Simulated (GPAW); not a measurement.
## Bands by layer and vacuum level of bilayer T-CdCl2

Aim: the bands that angle-resolved photoemission would see on bilayer T-CdCl2, and the vacuum level. Spin–orbit coupling is left out of the bands unless a step names it.

Method: DFT, PBEsol, PAW datasets of GPAW, plane waves, scalar-relativistic, in GPAW 26.7.0.

The database entry behind the starting cell has ideal inner coordinates that were not refined, so it need not match the best structure at ambient conditions.

**1. The starting structure**

It takes space group R-3m (No. 166, trigonal). Conventional cell: a = 3.850 Å, b = 3.850 Å, c = 17.460 Å, α = 90.00°, β = 90.00°, γ = 120.00°. Nearest to Cd lie 6 Cl at 2.66 Å. Nearest to Cl lie 3 Cd at 2.66 Å. Farther neighbours and most contacts between anions are not listed.

Coordinates:

```cif
data_structure
_symmetry_space_group_name_H-M 'P 1'
_symmetry_Int_Tables_number 1
_cell_length_a 6.2300
_cell_length_b 6.2300
_cell_length_c 6.2300
_cell_angle_alpha 35.996
_cell_angle_beta 35.996
_cell_angle_gamma 35.996
_cell_volume 74.71
loop_
_atom_site_label
_atom_site_type_symbol
_atom_site_fract_x
_atom_site_fract_y
_atom_site_fract_z
_atom_site_occupancy
Cd1 Cd 0.00000 0.00000 0.00000 1
Cl2 Cl 0.75000 0.75000 0.75000 1
Cl3 Cl 0.25000 0.25000 0.25000 1
```

**2. The crystal that the slab is cut from**

The crystal itself, as given and without relaxation, is the reference for what the surface changes.

Input file run.py:

```python
import json
import numpy as np
from ase import Atoms
from ase.parallel import paropen
from gpaw import GPAW, PW, FermiDirac, Mixer, MixerDif, setup_paths

setup_paths.insert(0, '.')
atoms = Atoms(['Cd', 'Cl', 'Cl'],
              cell=[[1.925, 1.111399, 5.82], [-1.925, 1.111399, 5.82], [0.0, -2.222799, 5.82]],
              scaled_positions=[[0.0, 0.0, 0.0], [0.75, 0.75, 0.75], [0.25, 0.25, 0.25]],
              pbc=(True, True, True))
params = dict(mode=PW(420),
              xc='PBEsol',
              kpts={'size': (8, 8, 8), 'gamma': True},
              occupations=FermiDirac(0.02),
              nbands=-4,
              maxiter=200,
              txt='gs.txt')
atoms.calc = calc = GPAW(**params)
atoms.get_potential_energy()
ef = calc.get_fermi_level()
nk, ns = len(calc.get_ibz_k_points()), calc.get_number_of_spins()
out = dict(free=atoms.get_potential_energy(force_consistent=True), ef=ef, nel=calc.get_number_of_electrons(), cell=atoms.cell[:], frac=atoms.get_scaled_positions(wrap=False),
           eig=[[calc.get_eigenvalues(k, s) for k in range(nk)] for s in range(ns)], forces=atoms.get_forces(apply_constraint=False))
with paropen('out.json', 'w') as f:
    json.dump(out, f, default=lambda a: a.tolist())
```

Command:

```bash
> gpaw-setup -f PBEsol Cd > setup.log
> gpaw-setup -f PBEsol Cl > setup.log
> OMP_NUM_THREADS=1 mpirun -n 4 gpaw python run.py > run.log
```

Log:

```text
__  _  _
 | _ |_)|_||  |
 |__||  | ||/\| - 26.7.0

units:  Angstrom and eV
cores:  4
OpenMP: True

Versions:

Paths:

Git-hashes:

OMP_NUM_THREADS: 1

Environment variables:
  GPAW_CPUPY:          False
  GPAW_DEBUG:          False
  GPAW_MPI_BACKEND:    cgpaw
  GPAW_MPI_OPTIONS:    None
  GPAW_NO_C_EXTENSION: False
  GPAW_NO_GPU_MPI:     False
  GPAW_TRACE:          False
  GPAW_USE_GPUS:       False

Input parameters:
  mode=PW(ecut=420.0),
  kpts=MonkhorstPack(size=(8, 8, 8), gamma=True),
  maxiter=200,
  nbands=-4,
  occupations=Occupations(name='fermi-dirac', width=0.02, fixmagmom=False),
  xc=XC(name='PBEsol')

Diagonalizing LCAO Hamiltonian
Converting LCAO to pw mode

       Cl

       Cl

       Cd

Atoms  # Å, Bohr magnetons
|   | symbol |        x |         y |         z |    initial magnetic moments |
|---|--------|----------|-----------|-----------|-----------------------------|
| 0 |     Cd | 0.000000 |  0.000000 |  0.000000 | ( 0.0000,  0.0000,  0.0000) |
| 1 |     Cl | 0.000000 | -0.000001 | 13.095000 | ( 0.0000,  0.0000,  0.0000) |
| 2 |     Cl | 0.000000 | -0.000000 |  4.365000 | ( 0.0000,  0.0000,  0.0000) |

Unit cell  # Å
| periodic |         x |         y |        z |  lengths |    angles |
|----------|-----------|-----------|----------|----------|-----------|
|      yes |  1.925000 |  1.111399 | 5.820000 | 6.230027 | 35.996440 |
|      yes | -1.925000 |  1.111399 | 5.820000 | 6.230027 | 35.996440 |
|      yes |  0.000000 | -2.222799 | 5.820000 | 6.230027 | 35.996439 |

Number of symmetries: 4
Symmetry operations  # r_c * U_cc + t_c -> r_c
|   | kind |            matrix            |
|---|------|------------------------------|
| 0 |  E   |  1, 0, 0,  0, 1, 0,  0, 0, 1 |
| 1 |  σ   |  0, 1, 0,  1, 0, 0,  0, 0, 1 |
| 2 |  C2  |  0,-1, 0, -1, 0, 0,  0, 0,-1 |
| 3 |  i   | -1, 0, 0,  0,-1, 0,  0, 0,-1 |

BZ-sampling:
  Number of BZ points: 512
  Number of IBZ points: 150

  Monkhorst-Pack size: [8, 8, 8]
  Monkhorst-Pack shift: [0.0625, 0.0625, 0.0625]

K-points  # in reciprocal-cell coordinates
|     |                                coordinates |     weight |
|-----|--------------------------------------------|------------|
|   0 | (  0.00000000,   0.00000000,   0.00000000) | 0.00195312 |
|   1 | (  0.00000000,   0.00000000,   0.12500000) | 0.00390625 |
|   2 | (  0.00000000,   0.00000000,   0.25000000) | 0.00390625 |
|   3 | (  0.00000000,   0.00000000,   0.37500000) | 0.00390625 |
|   4 | (  0.00000000,   0.00000000,   0.50000000) | 0.00195312 |
|   5 | (  0.12500000,  -0.12500000,   0.00000000) | 0.00390625 |
|   6 | (  0.12500000,  -0.12500000,   0.12500000) | 0.00781250 |
|   7 | (  0.12500000,  -0.12500000,   0.25000000) | 0.00781250 |
|   8 | (  0.12500000,  -0.12500000,   0.37500000) | 0.00781250 |
|   9 | (  0.12500000,  -0.12500000,   0.50000000) | 0.00390625 |
| ... |                                            |            |
| 149 | (  0.50000000,   0.50000000,   0.50000000) | 0.00195312 |

Plane wave coefficients: 1481
Cutoff: 420.0 eV

Spin-components: 1 (collinear spins)
Bands:           17
Projectors:      16
Spin-degeneracy: 2
Datatype:        complex128

  Storage: CPU
  Wave functions: 59_772_000 bytes (14_943_000 per core)
  Projectors: 80_868_000 bytes (20_217_000 per core)

Parallelization:
  kpt:    4
  domain: 1
  band:   1

Density:
  Valence electrons: 26.0
  Components: 1
  Grid points: [30 30 30]
  Charge: 0.0  # |e|

Potential:
  Grid points: [30 30 30]

species:
  Cd:
    name:    Cadmium
    Z:       48.0
    valence: 12
    core:    36
    charge:  0.0  # [|e|]
    compensation charges:
      type: gauss
      rc: 0.38  # [Å]
      lmax: 2
    cutoffs:
      filter: 2.12  # [Å]
      core: 2.62  # [Å]
    projectors
    | kind |    occ | energy [eV] | rcut [Å] |
    |------|--------|-------------|----------|
    |   5s |  2.000 |      -5.696 |    1.191 |
    |   5p |  0.000 |      -1.145 |    1.228 |
    |   4d | 10.000 |     -11.735 |    1.164 |
    |    s |        |      21.516 |    1.191 |
    |    p |        |      26.066 |    1.228 |
    |    d |        |      15.476 |    1.164 |

    Using partial waves for Cd as LCAO basis

  Cl:
    name:    Chlorine
    Z:       17.0
    valence: 7
    core:    10
    charge:  0.0  # [|e|]
    compensation charges:
      type: gauss
      rc: 0.25  # [Å]
      lmax: 2
    cutoffs:
      filter: 1.40  # [Å]
      core: 1.49  # [Å]
    projectors
    | kind |    occ | energy [eV] | rcut [Å] |
    |------|--------|-------------|----------|
    |   3s |  2.000 |     -20.615 |    0.794 |
    |   3p |  5.000 |      -8.561 |    0.794 |
    |    s |        |       6.597 |    0.794 |
    |    p |        |      18.651 |    0.794 |
    |    d |        |       0.000 |    0.794 |

    Using partial waves for Cl as LCAO basis

Reference energy: -177174.518728  # eV

eigensolver:
  PPCG
  Converge bands: occupied
  niter=2

density mixing:
  MSR1-Mixer
  Pratt-step length: 0.05
  Maximum mixing coefficient: 0.75
  Old densities: 10
  SVD Regularization: 0.005
  Good broyden scale: 1.0
  Trust region scale: 1.0
  Backstep threshold: 4.0
  History deletion threshold: 6.0
  Fourier metric: weight=20.0, sigma=0.015

occupation numbers:
  Fermi-Dirac:
    width: 0.0200  # eV

poisson solver:
  ecut: 3360.0  # eV

xc functional:
  name: PBEsol with 2 nearest neighbor stencil

Initialization done in: 2.600 s

convergence criteria:
- Maximum [total energy] change in last 3 cyles: 0.0005 eV / valence electron
- Maximum integral of absolute [dens]ity change: 0.0001 electrons / valence electron
- Maximum integral of absolute [eigenst]ate change: 4e-08 eV^2 / valence electron
maximum number of iterations: 200

SCF iterations
|iter     |     time |      energy | eigst |  dens |
|---------|----------|-------------|-------|-------|
|iter:   1|       0s |   -9.032808 | -0.63 |       |
|iter:   2|       2s |   -8.906808 | -1.90 | -1.22 |
|iter:   3|       3s |   -8.455527 | -1.24 | -1.26 |
|iter:   4|       5s |   -8.446444 | -2.94 | -1.81 |
|iter:   5|       7s |   -8.446207c| -4.37 | -2.32 |
|iter:   6|       9s |   -8.446186c| -4.88 | -3.03 |
|iter:   7|      11s |   -8.446186c| -6.36 | -3.55 |
|iter:   8|      13s |   -8.446187c| -7.68c| -4.20c|

Converged in 8 steps
SCF loop duration: 14.450 s (1.806 s/step)
Energy contributions relative to reference atoms: (reference = -177174.518728)

Energy contributions:
  Kinetic:          20.132328
  Coulomb:         -18.492958
  Zero:              0.091947
  External:          0.000000
  Xc:              -10.177504
  Entropy:          -0.000000
  Spinorbit:         0.000000
  ----------------------------
  Free energy:      -8.446187
  Extrapolated:     -8.446187

dipole moment: (0.000000, 0.000003, -56.992872)  # |e|*Ang

Fermi level: 2.878
Eigenvalues  # (at kpt = [0.000, 0.000, 0.000])
| band index |      eig [eV] | occ [0-2] |
|------------|---------------|-----------|
|          0 |       -12.418 |     2.000 |
|        ... |               |           |
|          5 |        -4.732 |     2.000 |
|          6 |        -4.732 |     2.000 |
|          7 |        -1.769 |     2.000 |
|          8 |         0.679 |     2.000 |
|          9 |         0.679 |     2.000 |
|         10 |         1.108 |     2.000 |
|         11 |         1.111 |     2.000 |
|         12 |         1.111 |     2.000 |
|         13 |         4.595 |     0.000 |
|         14 |         7.289 |     0.000 |
|         15 |        10.190 |     0.000 |
|         16 |        10.190 |     0.000 |

Gap: 3.260 eV
Transition (v -> c):
  (s=0, k=120, n=12, [0.50, 0.00, 0.50]) -> (s=0, k=0, n=13, [0.00, 0.00, 0.00])
Direct/indirect transitions are different
Direct gap: 3.485 eV
Transition at: (s=0, k=0, n=12, [0.00, 0.00, 0.00])

Forces  # eV/Ang
|       x |        y |        z |
|---------|----------|----------|
| 0.00000 | -0.00000 | -0.00000 |  # Cd   0
| 0.00000 | -0.00016 | -0.32625 |  # Cl   1
| 0.00000 |  0.00016 |  0.32625 |  # Cl   2

Force computation time: 0.077  # s
```

Wall time 19 s (4 MPI ranks of AMD EPYC 7R13 (Zen 3), shared host).

This step gave:

```yaml
free_energy: -8.446 eV
fermi_energy: 2.878 eV
gap_on_the_k_mesh: 3.260 eV
```

At this level the gap is 3.26 eV on the k-mesh of the self-consistent run, which can miss the band edges.

(Part 1 of 4 ends here.)

[Logs are printed without paths, hosts, clocks, repeated set-up lines and the standing remarks that a program may print on its own settings, such as how far it seeks lower states.]

[Hosts, paths, dates, database ids (printed as entryN), source tags and the programs' standing remarks are cut or masked in the printed files.]

[Maps of the electrostatic potential energy from the unnamed code leave out the sawtooth potential of an applied field or a dipole correction, so their vacuum need not be flat; work functions include it.]
